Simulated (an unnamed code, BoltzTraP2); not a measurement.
## Strain and the band edges of NaNiO2

What does a small strain do to the gap and valleys of NaNiO2? The cell was relaxed beforehand at this level; its volume lies 0.5 % under that of the starting entry.

Main program and level: unnamed code; DFT PBEsol+U, scalar-relativistic, plane waves, PAW.

Most raw output is cut from this account.

## Step 1: The structure

Symmetry: C2/m, No. 12, monoclinic system. Conventional cell: a = 5.341 Å, b = 2.852 Å, c = 5.577 Å, α = 90.00°, β = 110.86°, γ = 90.00°. Na has 6 O at 2.32 to 2.35 Å nearest. Nearest to Ni lie 6 O at 1.91 to 2.18 Å. O has 3 Ni at 1.91 to 2.18 Å and 3 Na at 2.32 to 2.35 Å nearest. Farther neighbours and most contacts between anions are not listed.

## Step 2: Tight relaxation

The runs that follow take small differences, which need a base closer to rest than an ordinary relaxation gives.

input.yaml reads:

```yaml
crystal:
  lattice:
    - [2.6704925801, -1.4257927243, -0.0061597845]
    - [2.6704925801, 1.4257927243, -0.0061597845]
    - [-1.9738349386, 0.0, 5.2155540765]
  atoms:
    - { symbol: Na, position: [0.5, 0.5, 0.5] }
    - { symbol: Ni, position: [0.0, 0.0, 0.0], spin: 1.17 }
    - { symbol: O, position: [0.2859599742, 0.2859599742, 0.802888727] }
    - { symbol: O, position: [0.7140400258, 0.7140400258, 0.197111273] }
kpoints:
  mp_grid: { grid: [14, 14, 8] }
hamiltonian:
  xc: pbesol
  hubbard: { sites: [{ species: Ni, l: d, u_eff: 6.2 }] }
scf:
  occupations: { method: gaussian, width: 0.01 }
output:
  forces: true
  stress: true
  eigenvalues: true
  populations: true
magnetization:
  spin_polarized: true
relax:
  adjacent_minimum: "off"
  f_tol: 0.001
  max_steps: 60
  cell: { stress_tol: 0.01 }
```

Command:

```sh
dft run input.yaml --threads 2 --pin off --max-ram 5120MiB --backend cpu --events-out ev --progress --plain --runs-dir out
```

Wall time 72 s (2 threads of AMD EPYC 9R45, shared host); peak memory 1.3 GiB.

Little changed from the start: no atom moved by 0.005 Å and no cell edge by 0.1 %.

This step gave:

```yaml
free_energy: -8399.7330 eV
magnetization: 1.000 μB
absolute_magnetization: 1.380 μB
site_moments: 0.001062, 1.065, -0.05362, -0.05362 μB
pressure: -0.002291 GPa
energy_per_atom: -2099.9332 eV
volume_per_atom: 9.923 Å³
gap_by_spin: 0.1265, 2.625 eV
vbm_k: 0, 0, -0.5
cbm_k: 0.1429, -0.1429, -0.5
gap_on_the_ground_state_mesh: 0.1265 eV
direct_gap_on_the_ground_state_mesh: 0.5307 eV
```

## Step 3: Effective masses

The curvature is taken from levels at small steps around each extremum, in 13 directions and at two step lengths.

input.yaml reads:

```yaml
crystal:
  lattice:
    - [2.6711090118, -1.4257214488, -0.0061037126]
    - [2.6711090118, 1.4257214488, -0.0061037126]
    - [-1.9741805741, 0.0, 5.2157604258]
  atoms:
    - { symbol: Na, position: [0.5, 0.5, 0.5] }
    - { symbol: Ni, position: [0.0, 0.0, 0.0], spin: 1.17 }
    - { symbol: O, position: [0.2860120509, 0.2860120509, 0.8028739741] }
    - { symbol: O, position: [0.7139879491, 0.7139879491, 0.1971260259] }
kpoints:
  mp_grid: { grid: [14, 14, 8] }
hamiltonian:
  xc: pbesol
  hubbard: { sites: [{ species: Ni, l: d, u_eff: 6.2 }] }
scf:
  occupations: { method: gaussian, width: 0.01 }
  n_extra_bands: 10
output:
  eigenvalues: true
  populations: true
  eigenstates:
    kpoints:
      - [0.144297977, -0.144297977, -0.5]
      - [0.147698938, -0.140897015, -0.502513605]
      - [0.142482692, -0.142482692, -0.5]
      - [0.144290205, -0.144305748, -0.493359088]
      - [0.145419219, -0.140609533, -0.501777387]
      - [0.14798642, -0.143176734, -0.501777387]
      - [0.146697324, -0.141898629, -0.497081553]
      - [0.146708315, -0.141887638, -0.506473221]
      [... 204 more points cut here ...]
magnetization:
  spin_polarized: true
checkpoint:
  read: start.run
  write: ck
  compress: false
  write_wavefunctions: false
  write_every: 100000
```

The job ended after 9.2 s (2 threads; peak memory 1.1 GiB).

Numbers from this step:

```
energy per atom                 : -2099.9333 eV
gap                             : 0.1263 eV
least direct gap at the extrema : 0.5365 eV
```

Principal masses from central differences at 0.008 and 0.03 1/Å; none where several bands meet, where no mass tensor could be fitted or where the gap at the point is too small for a parabola. Band extrema:

```
      band              point      k1       k2      k3  valleys in the zone  degeneracy  E - E_VBM (eV)  direct gap there (eV)  m1 (m_e)  m2 (m_e)  m3 (m_e)  DOS mass of one valley (m_e)  conductivity mass (m_e)  non-parabolicity (1/eV)
conduction  (0.14,-0.14,-0.5)  0.1443  -0.1443    -0.5                    2           1          0.1263                 0.5365     0.546     0.727       1.6                          0.86                    0.783                        -
conduction   (0.13,0.39,0.04)  0.1313   0.3914  0.0369                    4           1           0.233                   0.79       0.6      1.46      1.74                          1.15                     1.03                        -
   valence                  A       0        0    -0.5                    1           1               0                  1.324     0.546      3.19      8.87                          2.49                     1.33                        -
   valence                L_2       0     -0.5    -0.5                    2           1         -0.2357                   1.03      1.11      2.68      27.6                          4.34                     2.28                        -
```

The refined gap is 0.126 eV, within a few meV of the value on the ground-state mesh.

## Step 4: Strained cell: uniform, +0.5 %

Uniform scaling of the cell gives the volume potentials and the stiffness against it.

The cell differs from the one that the last finished run ended in (a 3.028 → 3.043 Å, b 3.028 → 3.043 Å, c 5.577 → 5.605 Å).

input.yaml reads:

```yaml
crystal:
  lattice:
    - [2.6844645569, -1.4328500561, -0.0061342311]
    - [2.6844645569, 1.4328500561, -0.0061342311]
    - [-1.984051477, 0.0, 5.2418392279]
  atoms:
    - { symbol: Na, position: [0.5, 0.5, 0.5] }
    - { symbol: Ni, position: [0.0, 0.0, 0.0], spin: 1.17 }
    - { symbol: O, position: [0.2860120509, 0.2860120509, 0.8028739741] }
    - { symbol: O, position: [0.7139879491, 0.7139879491, 0.1971260259] }
kpoints:
  mp_grid: { grid: [12, 12, 6] }
hamiltonian:
  xc: pbesol
  hubbard: { sites: [{ species: Ni, l: d, u_eff: 6.2 }] }
scf:
  occupations: { method: gaussian, width: 0.01 }
  n_extra_bands: 7
output:
  forces: true
  stress: true
  eigenvalues: true
  populations: true
  eigenstates:
    kpoints:
      - [-0.144297977, 0.144297977, 0.5]
      - [-0.131316997, -0.391363753, -0.036902396]
      - [-0.391363753, -0.131316997, -0.036902396]
      - [0.0, 0.0, 0.5]
  write_potential: true
  volumetric_format: npy
magnetization:
  spin_polarized: true
relax:
  adjacent_minimum: "off"
  f_tol: 0.002
  max_steps: 30
```

The job ended after 35 s (2 threads; peak memory 0.95 GiB).

Relaxation path:

```
step  energy less that of the first step (eV)  largest force component (eV/Å)
   1                                   0.0000                          0.0832
   2                                  -0.0003                          0.0439
   3                                  -0.0005                          0.0048
   4                                  -0.0005                          0.0003
```

Forces are held to the 4 operations that the run works with; a distortion that breaks them can't arise in this run.

The relaxed structure:

```xyz
4
Lattice="2.6845 -1.4329 -0.0061 2.6845 1.4329 -0.0061 -1.9841 0.0000 5.2418" Properties=species:S:1:pos:R:3 pbc="T T T"
Na    1.6924    0.0000    2.6148
Ni    0.0000    0.0000    0.0000
O    -0.0549    0.0000    4.2100
O     3.4397    0.0000    1.0196
```

From the run's Fermi level; bands 1 to 39 are filled; both spin channels merged, filled and empty levels each in order. Levels at the listed points:

```
     k1       k2       k3  band 37 (eV)  band 38 (eV)  band 39 (eV)  band 40 (eV)  band 41 (eV)  band 42 (eV)
-0.1443   0.1443      0.5        -1.407        -1.089       -0.4713        0.0301         1.917         2.696
-0.1313  -0.3914  -0.0369        -1.692        -1.417        -0.616        0.1343         2.012         2.771
-0.3914  -0.1313  -0.0369        -1.692        -1.417        -0.616        0.1343         2.012         2.771
      0        0      0.5         -1.15        -1.123        -0.071         1.225         2.819         2.825
```

The pressure is -1.63 GPa.

## Step 5: Strained cell: uniform, -0.5 %

The opposite sign, so that central differences cancel the even orders.

The cell differs from the one that the last finished run ended in (a 3.043 → 3.013 Å, b 3.043 → 3.013 Å, c 5.605 → 5.549 Å).

input.yaml, as its differences from that of step 4:

```diff
@@ -2,5 +2,5 @@
   lattice:
-    - [2.6844645569, -1.4328500561, -0.0061342311]
-    - [2.6844645569, 1.4328500561, -0.0061342311]
-    - [-1.984051477, 0.0, 5.2418392279]
+    - [2.6577534667, -1.4185928416, -0.006073194]
+    - [2.6577534667, 1.4185928416, -0.006073194]
+    - [-1.9643096713, 0.0, 5.1896816237]
   atoms:
```

Elapsed: 35 s, on 2 threads; peak memory 0.94 GiB; 68 s of CPU time.

The steps of the relaxation:

```csv
step,energy less that of the first step (eV),largest force component (eV/Å)
1,0.0000,0.0904
2,-0.0004,0.0479
3,-0.0005,0.0047
4,-0.0005,0.0001
```

The run keeps the 4 symmetry operations that it works with, so distortions that break them were not tested.

Final coordinates:

```xyz
4
Lattice="2.6578 -1.4186 -0.0061 2.6578 1.4186 -0.0061 -1.9643 0.0000 5.1897" Properties=species:S:1:pos:R:3 pbc="T T T"
Na    1.6756    0.0000    2.5888
Ni    0.0000    0.0000    0.0000
O    -0.0593    0.0000    4.1582
O     3.4105    0.0000    1.0193
```

From the run's Fermi level; bands 1 to 39 are filled; both spin channels merged, filled and empty levels each in order. Levels at the listed points:

```csv
k1,k2,k3,band 37 (eV),band 38 (eV),band 39 (eV),band 40 (eV),band 41 (eV),band 42 (eV)
-0.1443,0.1443,0.5,-1.503,-1.174,-0.5206,0.0525,1.808,2.624
-0.1313,-0.3914,-0.0369,-1.802,-1.531,-0.6692,0.161,1.903,2.698
-0.3914,-0.1313,-0.0369,-1.802,-1.531,-0.6692,0.161,1.903,2.698
0,0,0.5,-1.247,-1.235,-0.1005,1.252,2.725,2.758
```

The pressure is 1.77 GPa.

First to last step the energy falls by 0.001 eV; the largest move, 0.006 Å, is that of O3 and 1 other atom alike.

## Step 6: Strained cell: along x, +0.5 %

A stretch along x gives the potentials and stresses for that axis.

The cell differs from the one that the last finished run ended in (a 3.013 → 3.040 Å, b 3.013 → 3.040 Å, c 5.549 → 5.580 Å, γ 56.2 → 55.9°).

input.yaml, as its differences from that of step 5:

```diff
@@ -2,5 +2,5 @@
   lattice:
-    - [2.6577534667, -1.4185928416, -0.006073194]
-    - [2.6577534667, 1.4185928416, -0.006073194]
-    - [-1.9643096713, 0.0, 5.1896816237]
+    - [2.6844645569, -1.4257214488, -0.0061037126]
+    - [2.6844645569, 1.4257214488, -0.0061037126]
+    - [-1.984051477, 0.0, 5.2157604258]
   atoms:
```

It took 32 s on 2 threads; peak memory 0.96 GiB.

Hardly anything moved in the relaxation; the energy changed by under 0.2 meV an atom.

From the run's Fermi level; bands 1 to 39 are filled; both spin channels merged, filled and empty levels each in order. Levels at the listed points:

| k1 | k2 | k3 | band 37 (eV) | band 38 (eV) | band 39 (eV) | band 40 (eV) | band 41 (eV) | band 42 (eV) |
| --- | --- | --- | --- | --- | --- | --- | --- | --- |
| -0.1443 | 0.1443 | 0.5 | -1.429 | -1.111 | -0.4985 | 0.0521 | 1.872 | 2.653 |
| -0.1313 | -0.3914 | -0.0369 | -1.729 | -1.437 | -0.6418 | 0.1574 | 1.963 | 2.727 |
| -0.3914 | -0.1313 | -0.0369 | -1.729 | -1.437 | -0.6418 | 0.1574 | 1.963 | 2.727 |
| 0 | 0 | 0.5 | -1.185 | -1.176 | -0.097 | 1.25 | 2.778 | 2.785 |

## Step 7: Strained cell: along x, -0.5 %

The same strain reversed: the difference of the two runs gives the linear term.

The cell differs from the one that the last finished run ended in (a 3.040 → 3.016 Å, b 3.040 → 3.016 Å, α 108.4 → 108.2°, β 108.4 → 108.2°, γ 55.9 → 56.4°; other edges change by under 0.2 %).

input.yaml, as its differences from that of step 6:

```diff
@@ -2,5 +2,5 @@
   lattice:
-    - [2.6844645569, -1.4257214488, -0.0061037126]
-    - [2.6844645569, 1.4257214488, -0.0061037126]
-    - [-1.984051477, 0.0, 5.2157604258]
+    - [2.6577534667, -1.4257214488, -0.0061037126]
+    - [2.6577534667, 1.4257214488, -0.0061037126]
+    - [-1.9643096713, 0.0, 5.2157604258]
   atoms:
```

Elapsed: 34 s, on 2 threads; peak memory 0.95 GiB; 66 s of CPU time.

Hardly anything moved in the relaxation; the energy changed by under 0.2 meV an atom.

From the run's Fermi level; bands 1 to 39 are filled; both spin channels merged, filled and empty levels each in order. Levels at the listed points:

```
     k1       k2       k3  band 37 (eV)  band 38 (eV)  band 39 (eV)  band 40 (eV)  band 41 (eV)  band 42 (eV)
-0.1443   0.1443      0.5        -1.481         -1.15       -0.4924        0.0297         1.853         2.668
-0.1313  -0.3914  -0.0369        -1.765        -1.509       -0.6423        0.1376         1.952         2.743
-0.3914  -0.1313  -0.0369        -1.765        -1.509       -0.6423        0.1376         1.952         2.743
      0        0      0.5        -1.199        -1.192       -0.0737         1.227         2.765           2.8
```

## Step 8: Strained cell: along y, +0.5 %

A stretch along y gives the potentials and stresses for that axis.

input.yaml, as its differences from that of step 7:

```diff
@@ -2,5 +2,5 @@
   lattice:
-    - [2.6577534667, -1.4257214488, -0.0061037126]
-    - [2.6577534667, 1.4257214488, -0.0061037126]
-    - [-1.9643096713, 0.0, 5.2157604258]
+    - [2.6711090118, -1.4328500561, -0.0061037126]
+    - [2.6711090118, 1.4328500561, -0.0061037126]
+    - [-1.9741805741, 0.0, 5.2157604258]
   atoms:
```

It took 34 s on 2 threads; peak memory 0.95 GiB; 66 s of CPU time.

From the run's Fermi level; bands 1 to 39 are filled; both spin channels merged, filled and empty levels each in order. Levels at the listed points:

```csv
k1,k2,k3,band 37 (eV),band 38 (eV),band 39 (eV),band 40 (eV),band 41 (eV),band 42 (eV)
-0.1443,0.1443,0.5,-1.437,-1.115,-0.4679,0.022,1.902,2.703
-0.1313,-0.3914,-0.0369,-1.713,-1.45,-0.617,0.1303,2.001,2.774
-0.3914,-0.1313,-0.0369,-1.713,-1.45,-0.617,0.1303,2.001,2.774
0,0,0.5,-1.169,-1.146,-0.0622,1.217,2.813,2.832
```

## Step 9: Strained cell: along y, -0.5 %

input.yaml, as its differences from that of step 8:

```diff
@@ -2,4 +2,4 @@
   lattice:
-    - [2.6711090118, -1.4328500561, -0.0061037126]
-    - [2.6711090118, 1.4328500561, -0.0061037126]
+    - [2.6711090118, -1.4185928416, -0.0061037126]
+    - [2.6711090118, 1.4185928416, -0.0061037126]
     - [-1.9741805741, 0.0, 5.2157604258]
```

Wall time 30 s (2 threads); peak memory 0.92 GiB.

From the run's Fermi level; bands 1 to 39 are filled; both spin channels merged, filled and empty levels each in order. Levels at the listed points:

```
     k1       k2       k3  band 37 (eV)  band 38 (eV)  band 39 (eV)  band 40 (eV)  band 41 (eV)  band 42 (eV)
-0.1443   0.1443      0.5        -1.472        -1.147       -0.5232        0.0598         1.824         2.618
-0.1313  -0.3914  -0.0369        -1.781        -1.496       -0.6679        0.1646         1.916         2.696
-0.3914  -0.1313  -0.0369        -1.781        -1.496       -0.6679        0.1646         1.916         2.696
      0        0      0.5        -1.222        -1.215       -0.1087         1.259         2.739         2.747
```

## Step 10: Strained cell: along z, +0.5 %

A stretch along z gives the potentials and stresses for that axis.

The cell differs from the one that the last finished run ended in (c 5.577 → 5.601 Å, γ 55.9 → 56.2°; other edges change by under 0.2 %).

input.yaml, as its differences from that of step 9:

```diff
@@ -2,5 +2,5 @@
   lattice:
-    - [2.6711090118, -1.4185928416, -0.0061037126]
-    - [2.6711090118, 1.4185928416, -0.0061037126]
-    - [-1.9741805741, 0.0, 5.2157604258]
+    - [2.6711090118, -1.4257214488, -0.0061342311]
+    - [2.6711090118, 1.4257214488, -0.0061342311]
+    - [-1.9741805741, 0.0, 5.2418392279]
   atoms:
```

Run time: 34 s. Hardware: 2 threads; peak memory 0.95 GiB; 66 s of CPU time.

(Part 1 of 2 ends here.)

[Launcher and loader lines and one remark on files are left out of these logs.]

[Logs are printed without paths, hosts, clocks, repeated set-up lines and the standing remarks that a program may print on its own settings, such as how far it seeks lower states.]

[Hosts, paths, dates, database ids (printed as entryN), source tags and the programs' standing remarks are cut or masked in the printed files.]
